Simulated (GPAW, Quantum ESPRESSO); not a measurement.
**N K-edge XANES of Ca2NiN2 (I4/mmm)**

What does one-electron theory with a core hole give for the N K edge of Ca2NiN2 (I4/mmm)?

Calculated with GPAW 26.7.0; X-ray absorption from dipole matrix elements to empty bands, plane-wave PAW PBE.

This is a report of a sequence of runs, with most program output left out.

## Step 1: The structure

The structure is tetragonal, space group I4/mmm (No. 139). Conventional cell: a = 3.572 Å, b = 3.572 Å, c = 12.195 Å, α = 90.00°, β = 90.00°, γ = 90.00°. Nearest to Ni lie 2 N at 1.75 Å. Nearest to Ca lie 5 N at 2.48 to 2.53 Å. Nearest to N lie 1 Ni at 1.75 Å and 5 Ca at 2.48 to 2.53 Å. Farther neighbours and most contacts between anions are not listed.

## Step 2: Ground state of the crystal

A plain self-consistent run shows whether there is a gap and which moments survive; both decide the set-up of the core-hole run.

scf.py

```python
import numpy as np
from ase import Atoms
from ase.parallel import parprint, paropen
from gpaw import GPAW, PW, FermiDirac, Mixer, MixerDif, setup_paths
from gpaw.test import gen
setup_paths.insert(0, '.')
gen('N', name='nch1s', xcname='PBE', corehole=(1, 0, 0), write_xml=True)
from gpaw.mpi import world
world.barrier()

atoms = Atoms('NiCa2N2',
    cell=[[-1.78603, 1.78603, 6.097265],
     [1.78603, -1.78603, 6.097265],
     [1.78603, 1.78603, -6.097265]],
    scaled_positions=[[0, 0, 0],
     [0.65319, 0.65319, 0],
     [0.34681, 0.34681, 0],
     [0.85669, 0.85669, 0],
     [0.14331, 0.14331, 0]],
    magmoms=[2.0, 0.0, 0.0, 0.0, 0.0],
    pbc=True)
atoms.calc = calc = GPAW(legacy_gpaw=True, mode=PW(500, force_complex_dtype=True), xc='PBE', setups={3: 'nch1s'},
    kpts={'size': (5, 5, 5), 'gamma': True}, occupations=FermiDirac(0.05),
    charge=0, mixer=MixerDif(0.05, 8, 50), maxiter=150,
    convergence={'density': 0.0001, 'eigenstates': 1e-6}, txt='scf.txt')
energy = atoms.get_potential_energy() + calc.get_reference_energy()
ef = calc.get_fermi_level()
out = dict(energy=energy, fermi=ef, forces=atoms.get_forces().tolist(), magmoms=atoms.get_magnetic_moments().tolist())
parprint(f'all-electron energy {energy:.4f} eV, Fermi level {ef:.4f} eV')
ev = np.array([[calc.get_eigenvalues(k, s) for k in range(len(calc.get_ibz_k_points()))] for s in range(calc.get_number_of_spins())])
out['homo'], out['lumo'], out['counts'] = ev[ev < ef].max(), ev[ev > ef].min(), sorted(set((ev < ef).sum((0, 2)).tolist()))
out['filled'] = (ev[:, 0] < ef).sum(1).tolist()
import json
with paropen('out.json', 'w') as f:
    json.dump(out, f)
```

On the command line:

```
$ OMP_NUM_THREADS=1 mpirun -n 4 gpaw python scf.py
```

The mesh shows no gap, so the system is treated as a metal and the core electron is put at the Fermi level (neutral cell).

Site moments (μB): 1.00, 0.02, 0.02, 0.14, 0.14.

## Step 3: Reference energy of the supercell

The photon energy needs a difference of total energies, so the cell and mesh of the coming hole run are first run without a hole.

scf.py, as its differences from that of step 2:

```diff
@@ -10,15 +10,20 @@
 
-atoms = Atoms('NiCa2N2',
-    cell=[[-1.78603, 1.78603, 6.097265],
-     [1.78603, -1.78603, 6.097265],
-     [1.78603, 1.78603, -6.097265]],
+atoms = Atoms('Ni2Ca4N4',
+    cell=[[3.57206, -3.57206, 0],
+     [3.57206, 3.57206, 0],
+     [-1.78603, 1.78603, 6.097265]],
     scaled_positions=[[0, 0, 0],
-     [0.65319, 0.65319, 0],
-     [0.34681, 0.34681, 0],
-     [0.85669, 0.85669, 0],
-     [0.14331, 0.14331, 0]],
-    magmoms=[2.0, 0.0, 0.0, 0.0, 0.0],
+     [0.5, 0.5, 0],
+     [0.65319, 0, 0.30638],
+     [0.15319, 0.5, 0.30638],
+     [0.34681, 0, 0.69362],
+     [0.84681, 0.5, 0.69362],
+     [0.85669, 0, 0.71338],
+     [0.35669, 0.5, 0.71338],
+     [0.14331, 0, 0.28662],
+     [0.64331, 0.5, 0.28662]],
+    magmoms=[2.0, 2.0, 0.0, 0.0, 0.0, 0.0, 0.0, 0.0, 0.0, 0.0],
     pbc=True)
-atoms.calc = calc = GPAW(legacy_gpaw=True, mode=PW(500, force_complex_dtype=True), xc='PBE', setups={3: 'nch1s'},
-    kpts={'size': (5, 5, 5), 'gamma': True}, occupations=FermiDirac(0.05),
+atoms.calc = calc = GPAW(legacy_gpaw=True, mode=PW(500, force_complex_dtype=True), xc='PBE', setups={6: 'nch1s'},
+    kpts={'size': (4, 3, 4), 'gamma': True}, occupations=FermiDirac(0.1),
     charge=0, mixer=MixerDif(0.05, 8, 50), maxiter=150,
```

Reference energy: -162766.636 eV with the cores included.

## Step 4: Spectrum with XCH, N atom 4

The holes are 5.1 Å apart. In GPAW the data set carries the hole's charge, so charge=0 means a charged cell and charge=-1 a neutral one. The excited electron is kept in the cell, where it fills the lowest empty states and screens the hole. After the field has converged, empty bands are computed with the density fixed and the dipole matrix elements are summed.

The absorber has 1 Ni at 1.75 Å (terminal, site symmetry 4mm).

xas.py

```python
import numpy as np
from ase import Atoms
from ase.parallel import parprint, paropen
from gpaw import GPAW, PW, FermiDirac, Mixer, MixerDif, setup_paths
from gpaw.test import gen
setup_paths.insert(0, '.')
gen('N', name='fch1s', xcname='PBE', corehole=(1, 0, 1), write_xml=True)
from gpaw.mpi import world
world.barrier()

atoms = Atoms('Ni2Ca4N4',
    cell=[[3.57206, -3.57206, 0],
     [3.57206, 3.57206, 0],
     [-1.78603, 1.78603, 6.097265]],
    scaled_positions=[[0, 0, 0],
     [0.5, 0.5, 0],
     [0.65319, 0, 0.30638],
     [0.15319, 0.5, 0.30638],
     [0.34681, 0, 0.69362],
     [0.84681, 0.5, 0.69362],
     [0.85669, 0, 0.71338],
     [0.35669, 0.5, 0.71338],
     [0.14331, 0, 0.28662],
     [0.64331, 0.5, 0.28662]],
    magmoms=[2.0, 2.0, 0.0, 0.0, 0.0, 0.0, 0.0, 0.0, 0.0, 0.0],
    pbc=True)
atoms.calc = calc = GPAW(legacy_gpaw=True, mode=PW(500, force_complex_dtype=True), xc='PBE', setups={6: 'fch1s'},
    kpts={'size': (4, 3, 4), 'gamma': True}, occupations=FermiDirac(0.1),
    charge=-1, mixer=MixerDif(0.05, 8, 50), maxiter=150,
    convergence={'density': 0.0001, 'eigenstates': 1e-6}, txt='scf.txt')
energy = atoms.get_potential_energy() + calc.get_reference_energy()
ef = calc.get_fermi_level()
out = dict(energy=energy, fermi=ef, forces=atoms.get_forces().tolist(), magmoms=atoms.get_magnetic_moments().tolist())
parprint(f'all-electron energy {energy:.4f} eV, Fermi level {ef:.4f} eV')
ev = np.array([[calc.get_eigenvalues(k, s) for k in range(len(calc.get_ibz_k_points()))] for s in range(calc.get_number_of_spins())])
out['homo'], out['lumo'], out['counts'] = ev[ev < ef].max(), ev[ev > ef].min(), sorted(set((ev < ef).sum((0, 2)).tolist()))
out['filled'] = (ev[:, 0] < ef).sum(1).tolist()

from ase.units import Ha
from gpaw.xas import dipole_matrix_elements
nb = int(calc.get_number_of_electrons() / 2) + 105
top, nb = nb, nb + 8 + nb // 12
nscf = calc.fixed_density(kpts={'size': (5, 4, 5), 'gamma': True}, nbands=nb,
    convergence={'bands': top, 'eigenstates': 1e-5}, maxiter=60, txt='nscf.txt')
cell = atoms.cell.array
ops = [cell.T @ U.T @ np.linalg.inv(cell.T) for U in nscf.wfs.kd.symmetry.op_scc]
E = np.arange(-6, 34, 0.1)
fwhm = np.interp(E, [4, 25], [0.9, 3.5])
Y, X, zero, highest = 0, 0, 1e9, 1e9
for spin in range(nscf.get_number_of_spins()):
    wfs = nscf.wfs
    A = dipole_matrix_elements(wfs.setups[6])
    eps = np.zeros((wfs.kd.nibzkpts, nb))
    d = np.zeros((3, A.shape[1], wfs.kd.nibzkpts, nb), complex)
    for kpt in wfs.kpt_u:
        if kpt.s == spin and 6 in kpt.P_ani:
            eps[kpt.k] = kpt.eps_n * Ha
            d[:, :, kpt.k] = (kpt.weight * wfs.nspins / 2) ** 0.5 * np.inner(A, kpt.P_ani[6])
    world.sum(eps)
    world.sum(d)
    T = np.einsum('amkn,bmkn->abkn', d, d.conj()).real
    T = sum(np.einsum('ai,ijkn,bj->abkn', R, T, R) for R in ops) / len(ops)
    empty = eps > ef
    zero, highest = min(zero, eps[empty].min()), min(highest, eps[:, top - 1].min())
    lines = [(eps, T, empty)] if spin == 0 else lines + [(eps, T, empty)]
for eps, T, empty in lines:
    f = np.einsum('aakn->akn', T).reshape(3, -1)
    x = eps.ravel() - zero
    w = np.interp(x, E, fwhm) / 2.35482
    g = np.exp(-0.5 * ((E[:, None] - x) / w) ** 2) / (w * (2 * np.pi) ** 0.5)
    Y = Y + (f * empty.ravel()) @ g.T
    X = X + (f * ~empty.ravel()) @ g.T
out.update(E=E.round(2).tolist(), xas=Y.tolist(), xes=X.tolist(), zero=zero, valid=highest - zero, nk=len(eps), nb=nb)
for i in range(0, len(E), 10):
    parprint(f'{E[i]:7.2f}', *(f'{v:10.3e}' for v in Y[:, i]))
import json
with paropen('out.json', 'w') as f:
    json.dump(out, f)
```

On the command line:

```
$ OMP_NUM_THREADS=1 mpirun -n 4 gpaw python xas.py
```

The N K spectrum, N atom 4, excited-electron core hole (neutral cell) (energy from the lowest empty level; intensity scaled to a mean of 1 over the first 20 eV; polarised curves are means over the symmetry-equivalent atoms):

```
E (eV)  isotropic  ε ⊥ c  ε ∥ c
  -2.0       0.00   0.00   0.00
  -1.5       0.00   0.00   0.00
  -1.0       0.01   0.01   0.00
  -0.5       0.12   0.18   0.01
   0.0       0.55   0.82   0.03
   0.5       0.61   0.91   0.03
   1.0       0.27   0.40   0.03
   1.5       0.29   0.36   0.16
   2.0       0.40   0.42   0.37
   2.5       0.54   0.49   0.62
   3.0       0.81   0.71   1.02
   3.5       1.33   1.08   1.83
   4.0       2.07   1.68   2.84
   4.5       2.40   2.16   2.90
   5.0       2.23   2.37   1.96
   5.5       1.85   2.20   1.14
   6.0       1.53   1.86   0.86
   6.5       1.69   2.07   0.95
   7.0       1.83   2.21   1.07
   7.5       1.47   1.69   1.03
   8.0       1.01   1.07   0.90
   8.5       0.84   0.81   0.92
   9.0       0.98   0.81   1.30
   9.5       1.31   0.96   2.00
  10.0       1.61   1.15   2.53
  10.5       1.64   1.24   2.44
  11.0       1.36   1.13   1.83
  11.5       1.01   0.91   1.21
  12.0       0.78   0.73   0.88
  12.5       0.70   0.66   0.79
  13.0       0.67   0.64   0.74
  13.5       0.63   0.62   0.65
  14.0       0.58   0.59   0.56
  14.5       0.54   0.55   0.51
  15.0       0.49   0.49   0.49
  15.5       0.44   0.43   0.48
  16.0       0.42   0.37   0.50
  16.5       0.43   0.36   0.56
  17.0       0.48   0.38   0.67
  17.5       0.56   0.44   0.82
  18.0       0.67   0.51   1.01
  18.5       0.79   0.59   1.18
  19.0       0.89   0.68   1.31
  19.5       0.97   0.78   1.35
  20.0       1.03   0.89   1.31
  20.5       1.08   1.01   1.23
  21.0       1.14   1.14   1.13
  21.5       1.19   1.27   1.05
  22.0       1.25   1.37   1.00
  22.5       1.28   1.44   0.97
  23.0       1.29   1.45   0.96
  23.5       1.25   1.41   0.93
  24.0       1.17   1.32   0.88
  24.5       1.06   1.19   0.80
  25.0       0.93   1.04   0.71
  25.5       0.81   0.89   0.63
  26.0       0.70   0.77   0.57
  26.5       0.64   0.69   0.54
  27.0       0.61   0.64   0.56
  27.5       0.63   0.64   0.61
  28.0       0.68   0.67   0.68
  28.5       0.74   0.73   0.76
  29.0       0.82   0.81   0.84
  29.5       0.89   0.88   0.90
  30.0       0.93   0.93   0.93
  30.5       0.94   0.95   0.93
  31.0       0.92   0.94   0.90
  31.5       0.88   0.89   0.86
```

Main maxima below 24 eV (height): 0.3 eV (0.69), 4.5 eV (2.40), 6.9 eV (1.85), 10.3 eV (1.67) and 22.8 eV (1.29). A K edge sees empty p states; the first features are N p mixed into the empty d states of the Ni neighbours, and the broad ones above probably into the cations' higher empty bands.

The total-energy difference is 395.20 eV. The functional leaves an error of a few eV in such absolute values.

## Step 5: Runs not followed above

These runs aren't followed: redraws of a spectrum that repeat one shown, runs with a planted fault or a state judged unsound, or a program's part that gave no sound spectrum.

| program | step | status | elapsed |
| --- | --- | --- | --- |
| Quantum ESPRESSO | ground state | converged | 6 min |
| Quantum ESPRESSO | no core hole | timeout | 7.2 min |
| Quantum ESPRESSO | supercell ground state | converged | 4.4 min |
| Quantum ESPRESSO | core-hole potential | converged | 0.63 s |
| Quantum ESPRESSO | supercell with XCH | converged | 5.9 min |
| Quantum ESPRESSO | spectrum with XCH | timeout | 5.4 min |
| Quantum ESPRESSO | supercell with XCH | timeout | 2.7 min |

## Step 6: Outcome

```json
{
 "absorber and edge": "N K, atom 4 of the ground-state input (counted from 1)",
 "surroundings": "1 Ni at 1.75 Å (terminal, site symmetry 4mm)",
 "highest intensity below 16 eV": "4.5 eV above the zero, height 2.40",
 "photon energy of the zero (spin-polarised hole, raw)": "395.2 eV (uncertain by a few eV)"
}
```

What this shows: The N K edge of atom 4, with 1 Ni at 1.75 Å (terminal, site symmetry 4mm), has its highest intensity of the first 16 eV at 4.5 eV above the zero, near 400 eV in photon energy (uncertain by a few eV), 2.4 times the mean level of the first 20 eV (Gaussian full width 0.9 eV up to 4 eV, rising linearly to 3.5 eV at 25 eV). At the N K edge of atom 4 polarisation matters most near 10.1 eV, where the curves differ by 1.4 on this scale. The same cell was also set up in Quantum ESPRESSO; that part failed, was judged unsound or used a data set known to give false states; its runs are listed without their results. 1 further run of this session is left out of this account as redundant. The hole lies in one spin channel, while the script sums the empty states of both and takes the lower zero; where the two channels are split, this blurs and shifts the curve. The spins start ferromagnetically in a simple order, which needn't be the measured one; gap and edge can depend on it. The holes are only 5.1 Å apart, so the shape is probably not converged with cell size; no larger cell was run here. The mesh is coarse (0.31 Å⁻¹ between points), so small maxima may be mesh ripples. Lifetime broadening is put in by hand, and intensities beyond about 20 eV depend on it and on the partial waves. The structure is a published determination, not relaxed.

[Logs are printed without paths, hosts, clocks, repeated set-up lines and the standing remarks that a program may print on its own settings, such as how far it seeks lower states.]

[Hosts, paths, dates, database ids (printed as entryN), source tags and the programs' standing remarks are cut or masked in the printed files.]

[Lists of maxima count a maximum above −3 eV only where it reaches 4 % of the highest in the window and stands out from its surroundings by 2 % of it (1.5 % where it reaches 55 %); shoulders and weaker maxima are passed over, and of the rest the first, up to two pre-edge ones and the few strongest are named.]

[This study's Quantum ESPRESSO runs used version 7.5.]
